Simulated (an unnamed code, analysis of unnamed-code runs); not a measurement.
# Charge state +1 of Zn_Li in Li2ZnCl4 (Fd-3m)

How does the lattice of Li2ZnCl4 (Fd-3m) respond to Zn_Li at charge +1, and which states lie at the filling edge? The model is a cell of 56 host atoms with 1 Li taken out and 1 Zn put in.

Method: plane-wave PAW DFT, PBEsol; relaxation and single points of a defect supercell at fixed charge in a uniform background, in the unnamed code.

**1. The structure**

The cell holds 56 atoms: 15 Li, 9 Zn and 32 Cl. Cell: a = 10.232 Å, b = 10.232 Å, c = 10.232 Å, α = 90.0°, β = 90.0°, γ = 90.0°. It derives from Li2ZnCl4 (space group Fd-3m). Nearest the centre at fractional (0.625, 0.625, 0.625): Zn12 at 0.00 Å, Cl26 at 2.52 Å, Cl51 at 2.52 Å, Cl48 at 2.52 Å, Cl56 at 2.52 Å, Cl40 at 2.52 Å, Cl44 at 2.52 Å, Li1 at 3.62 Å. The cell carries charge +1.

Known beforehand: the electronic dielectric constant, 3.24, and the static one, 8.04, from a response run on this crystal (DFPT, PBEsol) at that run's own cell.

The cell's shortest repeat is 10.2 Å.

**2. Geometry, PBEsol**

Random displacements of about 0.05 Å break the site symmetry at the start, so that the relaxation can reach a distorted minimum if there is one. Forces are taken at the zone centre alone. The cell holds 1 electron fewer than the neutral one, with a uniform background that keeps it neutral on the whole.

The input, qp1.relax_smeared/input.yaml:

```yaml
crystal:
  lattice:
    - [10.23227833, 0.0, 0.0]
    - [0.0, 10.23227833, 0.0]
    - [0.0, 0.0, 10.23227833]
  atoms:
    - { symbol: Li, position: [0.375, 0.375, 0.625] }
    - { symbol: Li, position: [0.375, 0.875, 0.125] }
    - { symbol: Li, position: [0.875, 0.375, 0.125] }
    - { symbol: Li, position: [0.875, 0.875, 0.625] }
    - { symbol: Li, position: [0.375, 0.125, 0.875] }
    - { symbol: Li, position: [0.375, 0.625, 0.375] }
    - { symbol: Li, position: [0.875, 0.125, 0.375] }
    - { symbol: Li, position: [0.875, 0.625, 0.875] }
    - { symbol: Li, position: [0.125, 0.125, 0.625] }
    - { symbol: Li, position: [0.125, 0.625, 0.125] }
    - { symbol: Li, position: [0.625, 0.125, 0.125] }
    - { symbol: Li, position: [0.625, 0.625, 0.625] }
    - { symbol: Li, position: [0.125, 0.375, 0.875] }
    - { symbol: Li, position: [0.125, 0.875, 0.375] }
    - { symbol: Li, position: [0.625, 0.375, 0.375] }
    - { symbol: Li, position: [0.625, 0.875, 0.875] }
    - { symbol: Zn, position: [0.0, 0.0, 0.0] }
    - { symbol: Zn, position: [0.0, 0.5, 0.5] }
    - { symbol: Zn, position: [0.5, 0.0, 0.5] }
    - { symbol: Zn, position: [0.5, 0.5, 0.0] }
    - { symbol: Zn, position: [0.25, 0.25, 0.25] }
    - { symbol: Zn, position: [0.25, 0.75, 0.75] }
    - { symbol: Zn, position: [0.75, 0.25, 0.75] }
    - { symbol: Zn, position: [0.75, 0.75, 0.25] }
    - { symbol: Cl, position: [0.37837204, 0.12162796, 0.12162796] }
    - { symbol: Cl, position: [0.37837204, 0.62162796, 0.62162796] }
    - { symbol: Cl, position: [0.87837204, 0.12162796, 0.62162796] }
    - { symbol: Cl, position: [0.87837204, 0.62162796, 0.12162796] }
    - { symbol: Cl, position: [0.37162796, 0.37162796, 0.87162796] }
    - { symbol: Cl, position: [0.37162796, 0.87162796, 0.37162796] }
    - { symbol: Cl, position: [0.87162796, 0.37162796, 0.37162796] }
    - { symbol: Cl, position: [0.87162796, 0.87162796, 0.87162796] }
    - { symbol: Cl, position: [0.37837204, 0.37837204, 0.37837204] }
    - { symbol: Cl, position: [0.37837204, 0.87837204, 0.87837204] }
    - { symbol: Cl, position: [0.87837204, 0.37837204, 0.87837204] }
    - { symbol: Cl, position: [0.87837204, 0.87837204, 0.37837204] }
    - { symbol: Cl, position: [0.37162796, 0.12837204, 0.62837204] }
    - { symbol: Cl, position: [0.37162796, 0.62837204, 0.12837204] }
    - { symbol: Cl, position: [0.87162796, 0.12837204, 0.12837204] }
    - { symbol: Cl, position: [0.87162796, 0.62837204, 0.62837204] }
    - { symbol: Cl, position: [0.12837204, 0.37162796, 0.62837204] }
    - { symbol: Cl, position: [0.12837204, 0.87162796, 0.12837204] }
    - { symbol: Cl, position: [0.62837204, 0.37162796, 0.12837204] }
    - { symbol: Cl, position: [0.62837204, 0.87162796, 0.62837204] }
    - { symbol: Cl, position: [0.12837204, 0.12837204, 0.87162796] }
    - { symbol: Cl, position: [0.12837204, 0.62837204, 0.37162796] }
    - { symbol: Cl, position: [0.62837204, 0.12837204, 0.37162796] }
    - { symbol: Cl, position: [0.62837204, 0.62837204, 0.87162796] }
    - { symbol: Cl, position: [0.12162796, 0.37837204, 0.12162796] }
    - { symbol: Cl, position: [0.12162796, 0.87837204, 0.62162796] }
    - { symbol: Cl, position: [0.62162796, 0.37837204, 0.62162796] }
    - { symbol: Cl, position: [0.62162796, 0.87837204, 0.12162796] }
    - { symbol: Cl, position: [0.12162796, 0.12162796, 0.37837204] }
    - { symbol: Cl, position: [0.12162796, 0.62162796, 0.87837204] }
    - { symbol: Cl, position: [0.62162796, 0.12162796, 0.87837204] }
    - { symbol: Cl, position: [0.62162796, 0.62162796, 0.37837204] }
  supercell: [1, 1, 1]
  defects: [{ substitution: { at: 11, symbol: Zn } }]
total_charge: 1
basis:
  ecutwfc: 420
  xc_grid: 2
hamiltonian:
  xc: pbesol
  pseudopotentials: { kind: paw, paw: { folder: soft_1 }, xc_functional: pbe }
kpoints:
  mp_grid: { grid: [1, 1, 1] }
scf:
  occupations: { method: fermi_dirac, width: 0.01 }
  max_iter: 100
output:
  forces: true
  charged_corrections: { epsilon: 3.24, static_epsilon: 8.04 }
relax:
  f_tol: 0.01
  max_steps: 80
  random_displacement: { amplitude: 0.05, seed: 1091 }
checkpoint:
  write: "../qp1.relax_smeared.run"
  compress: false
  write_wavefunctions: true
  write_every: 100000
```

Command:

```
$ dft run input.yaml --threads 4 --pin off --max-ram 7536MiB --backend cpu --events-out ev --progress --plain --runs-dir out
```

Numbers of over 12 decimals in the logs are rounded to 6 here.

Log:

```text
[... repeated set-up lines and file paths are left out, and long positions are rounded to six places ...]
Engine: dft, aarch64-unknown-linux-gnu
Pseudopotentials: kind: paw
Pseudopotential: Li, paw, valence charge 3, recommended cutoff 420 eV (normal), soft_1/Li.paw
Pseudopotential: Zn, paw, valence charge 12, recommended cutoff 420 eV (normal), soft_1/Zn.paw
Pseudopotential: Cl, paw, valence charge 7, recommended cutoff 420 eV (normal), soft_1/Cl.paw
Functional definition: PBEsol
  exchange = pbesol_x
  correlation = pbesol_c
Crystal: 56 atoms, lattice volume = 1071.315 Å³
Basis set: ecut = 420 eV, 20863 PW (Γ), exchange–correlation on 144×144×144 points (8 copies of the dense FFT grid, shifted against one another)
Bands: 244, of which v1, the nominal top of the filled ones, is band 188 counted from 1 (187 counted from 0)
Symmetry: 1 space group operations
k-points: 1
Non-local potential: Li, projectors of the file, l = 0: 3, l = 1: 2, l = 2: 1
Non-local potential: Zn, projectors of the file, l = 0: 2, l = 1: 2, l = 2: 3, l = 3: 1
Non-local potential: Cl, projectors of the file, l = 0: 2, l = 1: 2, l = 2: 1
PAW form: soft (Blöchl's): semilocal exchange-correlation on the pseudo side does not see the compensation charge
PAW frozen core: Zn, regenerated for the run's functional, and the local potential with it (the file was generated under x = pbe(κ = 0.804, μ = 0.219515), c = pbe(β = 0.066725))
PAW frozen core: Cl, regenerated for the run's functional, and the local potential with it (the file was generated under x = pbe(κ = 0.804, μ = 0.219515), c = pbe(β = 0.066725))
PAW one-centre angular grid: Li, 110 points (default); XC on 64 Gauss nodes
PAW one-centre angular grid: Zn, 590 points (default); XC on 64 Gauss nodes
PAW one-centre angular grid: Cl, 110 points (default); XC on 64 Gauss nodes
Initial density: superposition of atomic densities (chi_scale 0.1, normalization cell, long waves kept (reshape's long-wave potential 0.30 eV rms))
Initial wavefunctions: pseudopotential atomic-orbital guess
Functional: x = pbesol(κ = 0.804, μ = 0.123457), c = pbesol(β = 0.046)
SCF iter   1: F=—  HF=-66627.055866 eV  |F-HF|=—  |Δ(HF+E_count)|=         —  Δρ=9.18e-2  dr2=5.61e1  ethr=3.10e-3  ⟨swp⟩=7.0  Hψ=1148  notcnv=0  defer=40
preconditioner: auto → Resta (q_TF=auto, 2.291 Å⁻¹)  ε∞=3.4  [insulator: Δε(μ)=2.853 eV  Ē_g=13.744 eV  σ=0.010 eV  W_gap=1.00  n_scr=202 (ndim 8)  ℏωp=21.1 eV  f_vac=0.000  D(μ)=0.00/eV (n_scr^D=0)  ε∞_Penn≈3.4]
SCF iter   2: F=—  HF=-66608.305142 eV  |F-HF|=—  |Δ(HF+E_count)|=    1.88e1  Δρ=1.39e-2  dr2=2.20e0  ethr=3.10e-3  ⟨swp⟩=4.0  Hψ=623  notcnv=0  defer=47
SCF iter   3: F=—  HF=-66606.389361 eV  |F-HF|=—  |Δ(HF+E_count)|=    1.92e0  Δρ=1.17e-2  dr2=1.47e0  ethr=5.84e-4  ⟨swp⟩=2.0  Hψ=347  notcnv=0  defer=47
SCF iter   4: F=—  HF=-66606.288571 eV  |F-HF|=—  |Δ(HF+E_count)|=   1.01e-1  Δρ=5.95e-3  dr2=2.21e-1  ethr=3.90e-4  ⟨swp⟩=3.0  Hψ=440  notcnv=0  defer=47
SCF iter   5: F=—  HF=-66606.414710 eV  |F-HF|=—  |Δ(HF+E_count)|=   1.26e-1  Δρ=2.07e-3  dr2=4.63e-2  ethr=5.87e-5  ⟨swp⟩=3.0  Hψ=440  notcnv=0  defer=47
SCF iter   6: F=—  HF=-66606.405742 eV  |F-HF|=—  |Δ(HF+E_count)|=   8.97e-3  Δρ=1.42e-3  dr2=1.18e-2  ethr=1.23e-5  ⟨swp⟩=3.0  Hψ=355  notcnv=0  defer=47
SCF iter   7: F=—  HF=-66606.402501 eV  |F-HF|=—  |Δ(HF+E_count)|=   3.24e-3  Δρ=5.50e-4  dr2=1.85e-3  ethr=3.15e-6  ⟨swp⟩=2.0  Hψ=431  notcnv=0  defer=47
SCF iter   8: F=—  HF=-66606.405736 eV  |F-HF|=—  |Δ(HF+E_count)|=   3.23e-3  Δρ=4.04e-4  dr2=8.79e-4  ethr=4.91e-7  ⟨swp⟩=2.0  Hψ=347  notcnv=0  defer=47
SCF iter   9: F=—  HF=-66606.405553 eV  |F-HF|=—  |Δ(HF+E_count)|=   1.83e-4  Δρ=1.32e-4  dr2=9.53e-5  ethr=2.34e-7  ⟨swp⟩=2.0  Hψ=254  notcnv=0  defer=47
SCF iter  10: F=—  HF=-66606.405530 eV  |F-HF|=—  |Δ(HF+E_count)|=   2.37e-5  Δρ=2.17e-5  dr2=2.94e-6  ethr=2.54e-8  ⟨swp⟩=2.0  Hψ=284  notcnv=0  defer=47
SCF iter  11: F=-66606.405532 eV  HF=-66606.405531 eV  |F-HF|=2.41e-7  |Δ(HF+E_count)|=   1.92e-6  Δρ=6.24e-6  dr2=2.71e-7  ethr=6.65e-10  ⟨swp⟩=4.0  Hψ=750  notcnv=0
SCF 1 converged in 11 iterations: F = -66606.405532 eV  dr2 = 2.71e-7
  greatest PAW one-centre occupation: 1.000 electrons in one spin orbital (limit 2), on the Li atom at site 2 (counted from 0), in its partial waves of l = 0
relax step   1: F+E_penalty+E_count = -66606.40553174 eV  Δ(F+E_penalty+E_count) = +0.000e0 eV  max|allowed force component| = 6.790e-1 eV/Å  Δτ_max = 0.0000 Å  (11 SCF iters, dr2 threshold 2.50e-6 eV, accepted)
[... the SCF cycles and remarks between the steps are left out from here to the last step ...]
relax step   2: F+E_penalty+E_count = -66606.73694990 eV  Δ(F+E_penalty+E_count) = -3.314e-1 eV  max|allowed force component| = 3.779e-1 eV/Å  Δτ_max = 0.0966 Å  (6 SCF iters, dr2 threshold 2.88e-5 eV, accepted)
relax step   3: F+E_penalty+E_count = -66606.84689431 eV  Δ(F+E_penalty+E_count) = -1.099e-1 eV  max|allowed force component| = 3.755e-2 eV/Å  Δτ_max = 0.0886 Å  (7 SCF iters, dr2 threshold 8.92e-6 eV, accepted)
SCF iter   1: F=—  HF=-66606.847699 eV  |F-HF|=—  |Δ(HF+E_count)|=         —  Δρ=6.84e-4  dr2=3.10e-3  ethr=3.16e-5  ⟨swp⟩=5.0  Hψ=595  notcnv=0  defer=47
SCF iter   2: F=—  HF=-66606.847442 eV  |F-HF|=—  |Δ(HF+E_count)|=   2.56e-4  Δρ=3.62e-4  dr2=8.48e-4  ethr=8.24e-7  ⟨swp⟩=2.0  Hψ=455  notcnv=0  defer=47
SCF iter   3: F=—  HF=-66606.847379 eV  |F-HF|=—  |Δ(HF+E_count)|=   6.35e-5  Δρ=6.56e-5  dr2=3.54e-5  ethr=2.25e-7  ⟨swp⟩=2.0  Hψ=384  notcnv=0  defer=47
SCF iter   4: F=—  HF=-66606.849341 eV  |F-HF|=—  |Δ(HF+E_count)|=   1.96e-3  Δρ=3.69e-5  dr2=1.06e-5  ethr=9.41e-9  ⟨swp⟩=2.0  Hψ=385  notcnv=0  defer=47
SCF iter   5: F=—  HF=-66606.849339 eV  |F-HF|=—  |Δ(HF+E_count)|=   2.31e-6  Δρ=1.09e-5  dr2=1.59e-6  ethr=2.82e-9  ⟨swp⟩=2.0  Hψ=338  notcnv=0  defer=47
SCF iter   6: F=—  HF=-66606.849339 eV  |F-HF|=—  |Δ(HF+E_count)|=   1.23e-7  Δρ=4.53e-6  dr2=2.87e-7  ethr=4.22e-10  ⟨swp⟩=2.0  Hψ=307  notcnv=0  defer=47
SCF iter   7: F=-66606.849339 eV  HF=-66606.849339 eV  |F-HF|=4.30e-8  |Δ(HF+E_count)|=   2.92e-8  Δρ=2.30e-6  dr2=3.61e-8  ethr=2.66e-11  ⟨swp⟩=4.0  Hψ=765  notcnv=0
SCF 4 converged in 7 iterations: F = -66606.849339 eV  dr2 = 3.61e-8
relax step   4: F+E_penalty+E_count = -66606.84933888 eV  Δ(F+E_penalty+E_count) = -2.445e-3 eV  max|allowed force component| = 3.427e-3 eV/Å  Δτ_max = 0.0164 Å  (7 SCF iters, accepted)
NSCF: frozen V_eff on 1 k-points
the band table was solved once a step of the walk had ended and its energy, with any forces and stress, was formed, with the checks that follow a solve (1333 applications of the Hamiltonian). They found nothing against the state; [...]
SCF converged after 7 iterations
Free energy (F): -66606.849339 eV
Harris-Foulkes:  -66606.849339 eV  (|F-HF|=4.30e-8)
Internal energy: -66606.849339 eV  (E = F + TS)
E sigma→0 (E₀):  -66606.849339 eV
Fermi energy:    4.242865 eV
--- Per-component energies (eV) ---
  E_band       = -2015.706456
  E_kinetic    = 6446.807589
  E_local      = -30392.866135  (includes V_loc(G=0)·N_el)
  E_nonlocal   = 8137.386337
  E_hartree    = 11141.244225
  E_xc         = -4227.191088
  E_vxc        = -4335.849017  (∫ρ·V_xc dr)
  E_paw        = -37630.296980  (= ΣΔE_a)
  E_vpaw       = -4153.660982  (= ΣTr[D̂ρ^β])
  E_aug_tail   = 0.005114  (compensation charges beyond the density's cutoff)
  E_ewald      = -20091.624433
  E_core_change = 9.686033  (= ΣΔE_core)
  E_smearing   = -0.000000  (= −TS)
  E_closure    = -0.000000  (closes the sum)
  E_deformation_potential = 10.827639  (in the stress; not in F)
  Σ components = -66606.849339   (vs F -66606.849339, Δ=0.00e0)
--- Forces (eV/Å), atoms counted from 1 ---
  atom   1  Li    -0.00181312    -0.00023397     0.00125642
  atom   2  Li    -0.00241726     0.00124517     0.00052747
  [... 3 atoms left out ...]
  atom   6  Li    -0.00172637     0.00015496    -0.00177872
  [... 5 atoms left out ...]
  atom  12  Zn     0.00030226     0.00193341    -0.00311655
  [... 2 atoms left out ...]
  atom  15  Li     0.00065972    -0.00167319    -0.00161068
  [... 10 atoms left out ...]
  atom  26  Cl    -0.00052331     0.00034188     0.00029904
  [... 13 atoms left out ...]
  atom  40  Cl     0.00183862    -0.00050355    -0.00042497
  [... 3 atoms left out ...]
  atom  44  Cl     0.00001795     0.00123517     0.00140706
  [... 3 atoms left out ...]
  atom  48  Cl    -0.00137664    -0.00046321     0.00342705
  [... 2 atoms left out ...]
  atom  51  Cl     0.00104921    -0.00128114     0.00020587
  [... 4 atoms left out ...]
  atom  56  Cl    -0.00121209    -0.00081072     0.00117310
  max |Σ_I F_I| component: 2.01e-5 eV/Å
--- Charged-cell corrections in eV (Makov–Payne, q = +1.000 e, ε = 8.040) ---
  F (periodic)     = -66606.849339  (uncorrected; the corrections below are reported, never added to it)
  E_corr1          = +0.248312  (monopole, q²α_M/2εL)
  F Makov-Payne    = -66606.601027  (F + E_corr1; no measured alignment; for a localised charge, not one spread in a band: unchecked)
  no potential alignment in this run, which stands beside a crystal: run the host's input off dft write-host-input, and read the two finished runs by dft place-levels (neither reads a slab, a wire or a sheet, whose cell leaves a vacuum)
--- Band table (eV) ---
  k-point 0: bands = ["-40.5563", "-40.5561", "-40.5555", "-40.5552", [... 236 left out ...] "12.0578", "12.0581", "12.0715", "12.0719"]
--- Relaxed structure (4 steps of the walk, 4 accepted, 0 SCFs on fresh bases) ---
  F+E_penalty+E_count = -66606.84933888 eV   max|allowed force component| = 3.427e-3 eV/Å
  atoms:
    - { symbol: Li, position: [0.369464, 0.369091, 0.620071] }
    - { symbol: Li, position: [0.373702, 0.876361, 0.124910] }
    [... 3 atoms left out ...]
    - { symbol: Li, position: [0.369559, 0.620123, 0.369337] }
    [... 5 atoms left out ...]
    - { symbol: Zn, position: [0.625036, 0.624702, 0.625046] }
    [... 2 atoms left out ...]
    - { symbol: Li, position: [0.620331, 0.369283, 0.369254] }
    [... 10 atoms left out ...]
    - { symbol: Cl, position: [0.384830, 0.621783, 0.621908] }
    [... 13 atoms left out ...]
    - { symbol: Cl, position: [0.865340, 0.627875, 0.627983] }
    [... 3 atoms left out ...]
    - { symbol: Cl, position: [0.628199, 0.865030, 0.627910] }
    [... 3 atoms left out ...]
    - { symbol: Cl, position: [0.628233, 0.627878, 0.865179] }
    [... 2 atoms left out ...]
    - { symbol: Cl, position: [0.621995, 0.384526, 0.621846] }
    [... 4 atoms left out ...]
    - { symbol: Cl, position: [0.622071, 0.621769, 0.384630] }
```

Run time: 28 s. Hardware: 4 threads of Arm Neoverse V1, shared host; peak memory 1.1 GiB; 1.8 min of CPU time.

The steps of the relaxation:

```tsv
step	energy less that of the first step (eV)	largest force component (eV/Å)
1	0.0000	0.6790
2	-0.3314	0.3779
3	-0.4414	0.0376
4	-0.4438	0.0034
```

The atoms that moved most (Å, from the sites as typed, ahead of the random displacement, the mean shift of all atoms taken out):

```tsv
atom	dx	dy	dz	length
Li1	-0.058	-0.059	-0.050	0.096
Li8	0.059	0.050	0.057	0.096
Li15	-0.049	-0.057	-0.058	0.095
Li4	0.058	0.057	0.049	0.095
Li6	-0.057	-0.048	-0.057	0.094
Li16	0.048	0.057	0.056	0.093
Cl44	-0.003	-0.066	-0.004	0.066
Cl40	-0.066	-0.003	-0.003	0.066
```

The largest force component ends at 0.0034 eV/Å, within the tolerance of 0.01 eV/Å. The energy fell by 0.44 eV, counted from the randomly displaced start.

Neighbours of Zn12 at the end:

```tsv
atom	distance (Å)
Cl48	2.458
Cl51	2.458
Cl26	2.458
Cl40	2.459
Cl44	2.459
Cl56	2.460
Li16	3.698
Li6	3.699
Li1	3.699
Li15	3.699
Li8	3.700
Li4	3.701
```

(Continued in part 2 of 2.)

[Logs are printed without paths, hosts, clocks, repeated set-up lines and the standing remarks that a program may print on its own settings, such as how far it seeks lower states.]

[Hosts, paths, dates, database ids (printed as entryN), source tags and the programs' standing remarks are cut or masked in the printed files.]

[A defect's name tells the site on which it was built; relaxed atoms can leave that site.]

[For some hosts the program warned that the k-mesh of the response run may be too coarse for force constants and the static dielectric constant; such warnings are not shown here.]
